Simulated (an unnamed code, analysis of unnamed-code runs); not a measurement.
# Charge-transition level of the Cr on the Ga site in GaP (PBE), part 2 of 2

How near does this set-up come to the measured charge-transition level? Subject: Cr on the Ga site in GaP. Set-up: PBE, 64-site cell, measured lattice, 420 eV, k: the single point 1/4 1/4 1/4 then 2x2x2 shifted 0.5 0.5 0.5. The model is a cell of 64 host atoms with 1 Ga taken out and 1 Cr put in. The level is the Fermi energy at which two charge states have equal formation energy, after a correction for the images of the charge. The measured lattice removes the functional's error in the volume.

unnamed code; PBE, 64-site cell, measured lattice, 420 eV, k: the single point 1/4 1/4 1/4 then 2x2x2 shifted 0.5 0.5 0.5.

So far: Set-up; Relaxation, charge +1.

**3. Relaxation, charge −1**

Level of this step: plane-wave PAW DFT, PBE; relaxation of all atoms of a defect supercell (unnamed code).

The input displaces the atoms at random before the relaxation, so that it can leave a symmetric saddle if there is one.

The input, relax2/input.yaml:

```yaml
relax:
  f_tol: 0.02
  max_steps: 80
  random_displacement: { amplitude: 0.05, seed: 570 }
crystal:
  lattice:
    - [10.901, 0.0, 0.0]
    - [0.0, 0.0, -10.901]
    - [0.0, 10.901, 0.0]
  atoms:
    - { symbol: Ga, position: [0.0, 0.0, 0.0] }
    - { symbol: Ga, position: [0.0, 0.25, 0.25] }
[... 9 atom lines left out ...]
    - { symbol: Ga, position: [0.25, 0.25, 0.5] }
[... 3 atom lines left out ...]
    - { symbol: P, position: [0.375, 0.375, 0.625] }
[... 2 atom lines left out ...]
    - { symbol: Ga, position: [0.25, 0.5, 0.25] }
[... 3 atom lines left out ...]
    - { symbol: P, position: [0.375, 0.625, 0.375] }
[... 10 atom lines left out ...]
    - { symbol: Ga, position: [0.5, 0.25, 0.25] }
[... 3 atom lines left out ...]
    - { symbol: P, position: [0.625, 0.375, 0.375] }
[... 3 atom lines left out ...]
    - { symbol: Ga, position: [0.5, 0.25, 0.75] }
[... 1 atom line left out ...]
    - { symbol: Ga, position: [0.75, 0.25, 0.5] }
[... 5 atom lines left out ...]
    - { symbol: Ga, position: [0.5, 0.75, 0.25] }
    - { symbol: Ga, position: [0.75, 0.5, 0.25] }
[... 5 atom lines left out ...]
    - { symbol: Cr, position: [0.5, 0.5, 0.5], spin: 4.0 }
[... 3 atom lines left out ...]
    - { symbol: P, position: [0.625, 0.625, 0.625] }
[... 2 atom lines left out ...]
    - { symbol: P, position: [0.875, 0.875, 0.625] }
  host:
    repeats: [2, 2, 2]
    atoms:
      - { symbol: Ga, position: [0.0, 0.0, 0.0] }
      - { symbol: Ga, position: [0.0, 0.5, 0.5] }
      # ... 6 more atoms of the perfect host
total_charge: -1
basis:
  ecutwfc: 420
  xc_grid: 2
hamiltonian:
  xc: pbe
kpoints:
  mp_grid: { grid: [1, 1, 1], shift: [0.25, 0.25, 0.25] }
magnetization:
  spin_polarized: true
  initial_magnetization: 4
  spin_locking: { lock_magnetization: hard }
scf:
  occupations: { method: fermi_dirac, width: 0.01 }
  max_iter: 120
output:
  forces: true
  charged_corrections:
    epsilon: 10.37
    static_epsilon: 12.42
    defect_position: [0.5, 0.5, 0.5]
checkpoint:
  write: "../relax2.run"
  compress: false
  write_wavefunctions: true
  write_every: 100000
```

Command:

```sh
> dft run input.yaml --threads 32 --pin off --max-ram 84787MiB --backend cuda --events-out ev --progress --plain --runs-dir out --max-vram 78GiB
```

Numbers of over 12 decimals in the logs are rounded to 6 here.

The program printed:

```text
[...]
GPU FFT provider: cuFFT
GPU libraries: cuBLAS 13.8.1, cuFFT 12.4.0, cuSOLVER 12.3.2
[...]
Crystal: 64 atoms, lattice volume = 1295.385 Å³
Basis set: ecut = 420 eV, 25341 PW (Γ), exchange–correlation on 150×150×150 points (8 copies of the dense FFT grid, shifted against one another)
Bands: 355, of which v1, the nominal top of the filled ones, is band 289 counted from 1 (288 counted from 0)
Symmetry: 1 space group operations
k-points: 1
[...]
Starting moments: Σ|m| = 4 μB on 1 of 64 sites
[...]
GPU buffer pool allocated for 421875 grid points (all kernels)
[...]
SCF iter   1: F=—  HF=-144859.461738 eV  |Δ(HF+E_count)|=         —  Δρ=2.68e-2 (↑2.68e-2 ↓2.36e-2)  dr2=3.92e1  dr2_m=3.37e-1  M=4.000 μB ∫|m|=4.288 μB  Hψ=2906
[...]
Free energy (F): -144850.791590 eV
[...]
Internal energy: -144850.791557 eV  (E = F + TS)
E sigma→0 (E₀):  -144850.791574 eV
Entropy (-TS):   -0.000034 eV (-0.001 meV/atom)
Fermi energy:    8.064502 (↑ 8.064502, ↓ 7.793812) eV
[...]
--- Forces (eV/Å), atoms counted from 1 ---
  atom   1  Ga     0.00113621    -0.00033940    -0.00091995
  atom   2  Ga    -0.00200320     0.00047333     0.00052926
  [... 4 atoms left out ...]
  [... 58 more lines of this table ...]
  max |Σ_I F_I| component: 4.73e-6 eV/Å
--- Charged-cell corrections in eV (Makov–Payne, q = -1.000 e, ε = 12.420) ---
[...]
E_corr1          = +0.150882  (monopole, q²α_M/2εL)
[...]
--- Band table (eV) ---
[...]
--- Relaxed structure (8 steps of the walk, 8 accepted, 0 SCFs on fresh bases) ---
  F+E_penalty+E_count = -144850.79159049 eV   max|allowed force component| = 1.157e-2 eV/Å
  atoms:
    - { symbol: Ga, position: [0.000209, 0.000249, 0.000331] }
    - { symbol: Ga, position: [0.000629, 0.250275, 0.249941] }
    [... 4 atoms left out ...]
  [... 58 more lines of this table ...]
[key lines of the parts left out:]
SCF converged after 7 iterations
Magnetization: 4.0000 μB (291.0000 up, 287.0000 down)
```

The job ended after 14 s (1 × NVIDIA GB200 with 32 threads of Arm Neoverse V2, shared host; peak memory 1.9 GiB; 44 s of CPU time).

The steps of the relaxation:

| step | energy less that of the first step (eV) | largest force component (eV/Å) |
| --- | --- | --- |
| 1 | 0.0000 | 1.0476 |
| 2 | -0.8460 | 0.3764 |
| 3 | -0.8506 | 0.5219 |
| 4 | -0.9471 | 0.0463 |
| 5 | -0.9495 | 0.0209 |
| 6 | -0.9499 | 0.0149 |
| 7 | -0.9501 | 0.0126 |
| 8 | -0.9503 | 0.0116 |

The atoms that moved most (Å, from the sites as typed, ahead of the random displacement, the mean shift of all atoms taken out):

| atom | dx | dy | dz | length |
| --- | --- | --- | --- | --- |
| P16 | 0.021 | -0.069 | -0.030 | 0.078 |
| P23 | -0.046 | 0.046 | 0.003 | 0.066 |
| P38 | 0.005 | 0.038 | 0.046 | 0.060 |
| Cr57 | 0.015 | -0.050 | -0.009 | 0.053 |
| Ga50 | -0.026 | 0.036 | 0.023 | 0.050 |
| Ga42 | -0.007 | -0.039 | -0.029 | 0.049 |
| Ga51 | -0.017 | 0.032 | 0.027 | 0.045 |
| Ga27 | 0.023 | -0.033 | 0.006 | 0.041 |

Neighbours of Cr57 at the end:

| atom | distance (Å) |
| --- | --- |
| P16 | 2.334 |
| P23 | 2.335 |
| P38 | 2.338 |
| P61 | 2.354 |
| Ga50 | 3.771 |
| Ga51 | 3.775 |
| Ga34 | 3.815 |
| Ga19 | 3.818 |
| Ga60 | 3.828 |
| Ga42 | 3.848 |
| Ga27 | 3.860 |
| Ga59 | 3.862 |
| Ga58 | 3.865 |
| Ga12 | 3.866 |

Numbers from this step:

```yaml
free_energy: -144850.7916 eV
total_moment: 4.000 μB
integral_of_the_absolute_spin_density: 4.424 μB
spin_contamination: 0.09721
```

The relaxation ends 15 meV an atom lower than the displaced start, with a largest force component of 0.012 eV/Å.

**4. Single point, charge +1**

The relaxed structure is kept, and the final numbers are taken at the final level and k-points.

This step: plane-wave PAW DFT, PBE; single point of a defect supercell.

The input, point0/input.yaml:

```yaml
crystal:
  lattice:
    - [10.901, 0.0, 0.0]
    - [0.0, 0.0, -10.901]
    - [0.0, 10.901, 0.0]
  atoms:
    - { symbol: Ga, position: [0.000455659, 0.000372802, 0.000288198] }
    - { symbol: Ga, position: [0.00081322, 0.250387598, 0.250281286] }
[... 9 atom lines left out ...]
    - { symbol: Ga, position: [0.250149183, 0.250157011, 0.499503258] }
[... 3 atom lines left out ...]
    - { symbol: P, position: [0.378641415, 0.378516345, 0.623634648] }
[... 2 atom lines left out ...]
    - { symbol: Ga, position: [0.25016939, 0.499481509, 0.250033992] }
[... 3 atom lines left out ...]
    - { symbol: P, position: [0.378552984, 0.623641454, 0.378469286] }
[... 3 atom lines left out ...]
    - { symbol: Ga, position: [0.249955944, 0.502779594, 0.750938002] }
[... 6 atom lines left out ...]
    - { symbol: Ga, position: [0.499518281, 0.250114504, 0.250105446] }
[... 3 atom lines left out ...]
    - { symbol: P, position: [0.623655574, 0.378554432, 0.37848895] }
[... 18 atom lines left out ...]
    - { symbol: Cr, position: [0.497007405, 0.497026337, 0.496976759], spin: 2.0 }
    - { symbol: Ga, position: [0.498921769, 0.749256722, 0.749233055] }
    - { symbol: Ga, position: [0.749283866, 0.498877291, 0.74911164] }
    - { symbol: Ga, position: [0.749233182, 0.749243709, 0.498923361] }
    - { symbol: P, position: [0.618243046, 0.618246278, 0.618244899] }
[... 2 atom lines left out ...]
    - { symbol: P, position: [0.873978603, 0.873930437, 0.625057997] }
  host:
    repeats: [2, 2, 2]
    atoms:
      - { symbol: Ga, position: [0.0, 0.0, 0.0] }
      - { symbol: Ga, position: [0.0, 0.5, 0.5] }
      # ... 6 more atoms of the perfect host
total_charge: 1
basis:
  ecutwfc: 420
  xc_grid: 2
hamiltonian:
  xc: pbe
kpoints:
  mp_grid: { grid: [2, 2, 2], shift: [0.5, 0.5, 0.5] }
magnetization:
  spin_polarized: true
  initial_magnetization: 2
  spin_locking: { lock_magnetization: hard }
scf:
  occupations: { method: fermi_dirac, width: 0.01 }
  max_iter: 120
output:
  forces: true
  charged_corrections:
    epsilon: 10.37
    static_epsilon: 12.42
    defect_position: [0.5, 0.5, 0.5]
  eigenvalues: true
checkpoint:
  read: "../relax0.run"
  write: "../point0.run"
  compress: false
  write_wavefunctions: true
  write_every: 100000
```

The program printed:

```text
[...]
GPU FFT provider: cuFFT
GPU libraries: cuBLAS 13.8.1, cuFFT 12.4.0, cuSOLVER 12.3.2
[...]
Crystal: 64 atoms, lattice volume = 1295.385 Å³
Basis set: ecut = 420 eV, 25341 PW (Γ), exchange–correlation on 150×150×150 points (8 copies of the dense FFT grid, shifted against one another)
Bands: 353, of which v1, the nominal top of the filled ones, is band 288 counted from 1 (287 counted from 0)
Symmetry: 1 space group operations
[...]
k-points: 4 of 8 (time reversal used)
[...]
Stability of the state it starts from, as read at its close in the collinear treatment: not read negative (Ritz values of 1 − χ₀K, real part plus size of imaginary part, from 0.90 to 1.0, by its mixing steps under no symmetry); [...]
Starting moments: Σ|m| = 2 μB on 1 of 64 sites; this step starts from the density that it was given
[...]
Absolute magnetization: 2.8202 μB (∫|ρ↑−ρ↓|, with the PAW one-centre terms)
[...]
Per-site moments (μB) at R_I (Å): [(-0.00058765, 0.971611), (-0.000147099, 0.972398), (-0.000146642, 0.972423), [... 6 left out ...]
Free energy (F): -144866.192926 eV
[...]
Internal energy: -144866.192926 eV  (E = F + TS)
E sigma→0 (E₀):  -144866.192926 eV
Fermi energy:    7.128486 (↑ 7.125488, ↓ 7.387521) eV
[...]
--- Forces (eV/Å), atoms counted from 1 ---
  atom   1  Ga    -0.02005765    -0.01784554     0.01992450
  atom   2  Ga    -0.02837280    -0.01413238     0.01573970
  [... 4 atoms left out ...]
  [... 58 more lines of this table ...]
  max |Σ_I F_I| component: 7.20e-5 eV/Å
--- Charged-cell corrections in eV (Makov–Payne, q = +1.000 e, ε = 10.370 of the electrons, 12.420 with the ions) ---
[...]
E_corr1          = +0.180710  (monopole, q²α_M/2εL)
  F Makov-Payne    = n/a  (the rows are of the electrons' constant alone; dft place-levels tells what screens the charge)
[...]
--- Band table (eV; the first three rows and the last of 8) ---
[...]
[key lines of the parts left out:]
SCF converged after 9 iterations
Magnetization: 2.0000 μB (289.0000 up, 287.0000 down)
```

The job ended after 4.5 s (1 × NVIDIA GB200 with 32 threads; peak memory 2.2 GiB).

Numbers from this step:

| Quantity | Value |
| --- | --- |
| free energy | -144866.1929 eV |
| total moment | 2 μB |
| integral of the absolute spin density | 2.820 μB |
| spin contamination | 0.1515 |

The other runs of this kind differ in structure, charge or spin alone:

| run | outcome | energy less the first (eV) | moment (μB) | time |
| --- | --- | --- | --- | --- |
| single point, charge +1 | converged | 0.0000 | 2.00 | 4.5 s |
| single point, charge 0 | converged | 7.5273 | 3.00 | 3.6 s |

**5. Single point, charge −1**

This step: plane-wave PAW DFT, PBE; single point of a defect supercell.

The input, point2/input.yaml:

```yaml
crystal:
  lattice:
    - [10.901, 0.0, 0.0]
    - [0.0, 0.0, -10.901]
    - [0.0, 10.901, 0.0]
  atoms:
    - { symbol: Ga, position: [0.000209183, 0.000249351, 0.000330648] }
    - { symbol: Ga, position: [0.000629107, 0.250274618, 0.249940727] }
[... 13 atom lines left out ...]
    - { symbol: P, position: [0.377105222, 0.377978577, 0.618825574] }
[... 2 atom lines left out ...]
    - { symbol: Ga, position: [0.250316197, 0.502676205, 0.251503161] }
[... 3 atom lines left out ...]
    - { symbol: P, position: [0.370994211, 0.624963794, 0.379403285] }
[... 3 atom lines left out ...]
    - { symbol: Ga, position: [0.252306096, 0.499648394, 0.747066292] }
[... 10 atom lines left out ...]
    - { symbol: P, position: [0.625699799, 0.370970855, 0.378581127] }
[... 3 atom lines left out ...]
    - { symbol: Ga, position: [0.499618201, 0.252850723, 0.74653287] }
[... 7 atom lines left out ...]
    - { symbol: Ga, position: [0.497873588, 0.748124091, 0.253441478] }
    - { symbol: Ga, position: [0.74869355, 0.497710439, 0.253049052] }
[... 5 atom lines left out ...]
    - { symbol: Cr, position: [0.501564743, 0.501039801, 0.495571644], spin: 4.0 }
    - { symbol: Ga, position: [0.502906773, 0.749508569, 0.748457149] }
    - { symbol: Ga, position: [0.749604272, 0.502936758, 0.748571229] }
[... 1 atom line left out ...]
    - { symbol: P, position: [0.624006511, 0.624015989, 0.624122881] }
[... 2 atom lines left out ...]
    - { symbol: P, position: [0.875310045, 0.875471895, 0.625751576] }
  host:
    repeats: [2, 2, 2]
    atoms:
      - { symbol: Ga, position: [0.0, 0.0, 0.0] }
      - { symbol: Ga, position: [0.0, 0.5, 0.5] }
      # ... 6 more atoms of the perfect host
total_charge: -1
basis:
  ecutwfc: 420
  xc_grid: 2
hamiltonian:
  xc: pbe
kpoints:
  mp_grid: { grid: [2, 2, 2], shift: [0.5, 0.5, 0.5] }
magnetization:
  spin_polarized: true
  initial_magnetization: 4
  spin_locking: { lock_magnetization: hard }
scf:
  occupations: { method: fermi_dirac, width: 0.01 }
  max_iter: 120
output:
  forces: true
  charged_corrections:
    epsilon: 10.37
    static_epsilon: 12.42
    defect_position: [0.5, 0.5, 0.5]
  eigenvalues: true
checkpoint:
  read: "../relax2.run"
  write: "../point2.run"
  compress: false
  write_wavefunctions: true
  write_every: 100000
```

The program printed:

```text
[...]
GPU FFT provider: cuFFT
GPU libraries: cuBLAS 13.8.1, cuFFT 12.4.0, cuSOLVER 12.3.2
[...]
Crystal: 64 atoms, lattice volume = 1295.385 Å³
Basis set: ecut = 420 eV, 25341 PW (Γ), exchange–correlation on 150×150×150 points (8 copies of the dense FFT grid, shifted against one another)
Bands: 355, of which v1, the nominal top of the filled ones, is band 289 counted from 1 (288 counted from 0)
Symmetry: 1 space group operations
[...]
k-points: 4 of 8 (time reversal used)
[...]
GPU buffer pool allocated for 421875 grid points (all kernels)
[...]
SCF iter   9: F=-144850.760716 eV  HF=-144850.760716 eV  |Δ(HF+E_count)|=   3.31e-7  Δρ=1.28e-6 (↑1.28e-6 ↓5.69e-7)  dr2=3.98e-8  dr2_m=4.71e-9  M=4.000 μB ∫|m|=4.366 μB  Hψ=10238
SCF 1 converged in 9 iterations: F = -144850.760716 eV  dr2 = 3.98e-8
[...]
SCF converged after 9 iterations
[...]
Magnetization: 4.0000 μB (291.0000 up, 287.0000 down)
Absolute magnetization: 4.3566 μB (∫|ρ↑−ρ↓|, with the PAW one-centre terms)
[...]
Per-site moments (μB) at R_I (Å): [(-0.000100803, 0.973413), (0.000379648, 0.971563), (0.000366333, 0.971625), [... 6 left out ...]
Free energy (F): -144850.760716 eV
[...]
Internal energy: -144850.757801 eV  (E = F + TS)
E sigma→0 (E₀):  -144850.759259 eV
Entropy (-TS):   -0.002915 eV (-0.046 meV/atom)
Fermi energy:    8.041960 (↑ 8.041960, ↓ 7.801396) eV
[...]
--- Forces (eV/Å), atoms counted from 1 ---
  atom   1  Ga    -0.00926912    -0.01580318     0.00990516
  atom   2  Ga    -0.02475348    -0.02716772     0.00677002
  [... 4 atoms left out ...]
  [... 58 more lines of this table ...]
  max |Σ_I F_I| component: 1.08e-4 eV/Å
--- Charged-cell corrections in eV (Makov–Payne, q = -1.000 e, ε = 10.370 of the electrons, 12.420 with the ions) ---
[...]
E_corr1          = +0.180710  (monopole, q²α_M/2εL)
[...]
--- Band table (eV; the first three rows and the last of 8) ---
[...]
```

Elapsed: 5.4 s, on 1 × NVIDIA GB200 with 32 threads; peak memory 2.2 GiB.

This step gave:

| Quantity | Value |
| --- | --- |
| free energy | -144850.7607 eV |
| smearing term TS | 0.002915 eV |
| total moment | 4 μB |
| integral of the absolute spin density | 4.357 μB |
| spin contamination | 0.1153 |

**6. Charge-transition levels**

A charged cell feels its images and has its own zero of potential; this step corrects both and places the level between the host's band edges.

This step: place-levels on PBE runs: charge-transition levels with image-charge correction and potential alignment at the atomic sites.

The input, levels.yaml:

```yaml
host:
  run: host.point.run
  levels_from: { run: edges.run }
states: [point0.run, point1.run, point2.run]
geometry_from:
  point0.run: relax0.run
  point1.run: relax1.run
  point2.run: relax2.run
  host.point.run: host.relax.run
```

Command:

```sh
> dft place-levels levels.yaml -- --threads 32 --pin off --max-ram 84787MiB
```

The program printed:

```text
(+1/0) 0.320 eV above the valence edge, 1.271 eV under the conduction edge
(0/-1) 0.945 eV above the valence edge, 0.646 eV under the conduction edge
  edges by pbe of host.levels_from (edges.run), its mesh sampled to repeats of 26.98 Å (the valence edge +0.232 eV and the conduction edge -0.210 eV from those of the host's own run), gap 1.591 eV; the host is sampled to repeats of 30.83 Å
  the defect's cells are sampled to repeats of 30.83 Å, like sampling
  charge +1: -144866.0735 eV with its correction of +0.119 eV, at epsilon 12.42, aligned at sites: -0.0315 eV, mean over 35 atomic sites at or beyond 5.45 Å from the defect at [0.5000, 0.5000, 0.5000], with +0.000000 for the charge's moments and without [...]
  charge 0: +0.000 eV for its dipole among its images, +0.000 omitted
  charge -1: -144850.6331 eV with its correction of +0.128 eV, at epsilon 12.42, aligned at sites: +0.0233 eV, mean over 35 atomic sites at or beyond 5.45 Å from the defect at [0.5000, 0.5000, 0.5000], with +0.000000 for the charge's moments and without [...]
  states[2] (point2.run): levels filled in part (TS 0.003 eV): its energy is of no whole electron's
  of states[0] (point0.run): how wide its charge is, is not read beside other atoms or cores, and a band state would take no correction. [...]
[...]
```

It took 0.26 s on 32 threads.

This step gave:

```
gap : 1.591 eV
```

**7. Summary of results**

```yaml
static_dielectric_constant_used: 12.4
band_gap_of_the_host: 1.59 eV
plus_1_over_0_level_above_the_valence_band_top: 0.32 eV
0_minus_1_level_above_the_valence_band_top: 0.94 eV
time_of_the_whole_chain: 60 s on 32 threads and a graphics card
```

In words: (0/-1) level above the valence-band top: computed 0.94 eV, measured 1.125 eV; 0.18 eV below the measurement. (+1/0) level above the valence-band top: computed 0.32 eV, measured 0.5 eV; 0.18 eV below the measurement. The level is counted in a gap of 1.59 eV, and the correction is screened by a dielectric constant of 12.4 from a linear-response run on the host (PBE). Levels hang on the band edges, which semilocal functionals place too close together. The total moment is locked at the high-spin value, which doesn't force the spin onto the d shell; spin-orbit coupling, which lowers the gap of these hosts' heavier members, is left out. Limits: the total moment of each charge state is locked at an assumed value.

[Logs are printed without paths, hosts, clocks, repeated set-up lines and the standing remarks that a program may print on its own settings, such as how far it seeks lower states.]

[Hosts, paths, dates, database ids (printed as entryN), source tags and the programs' standing remarks are cut or masked in the printed files.]

[For some hosts the program warned that the k-mesh of the response run may be too coarse for force constants and the static dielectric constant; such warnings are not shown here.]
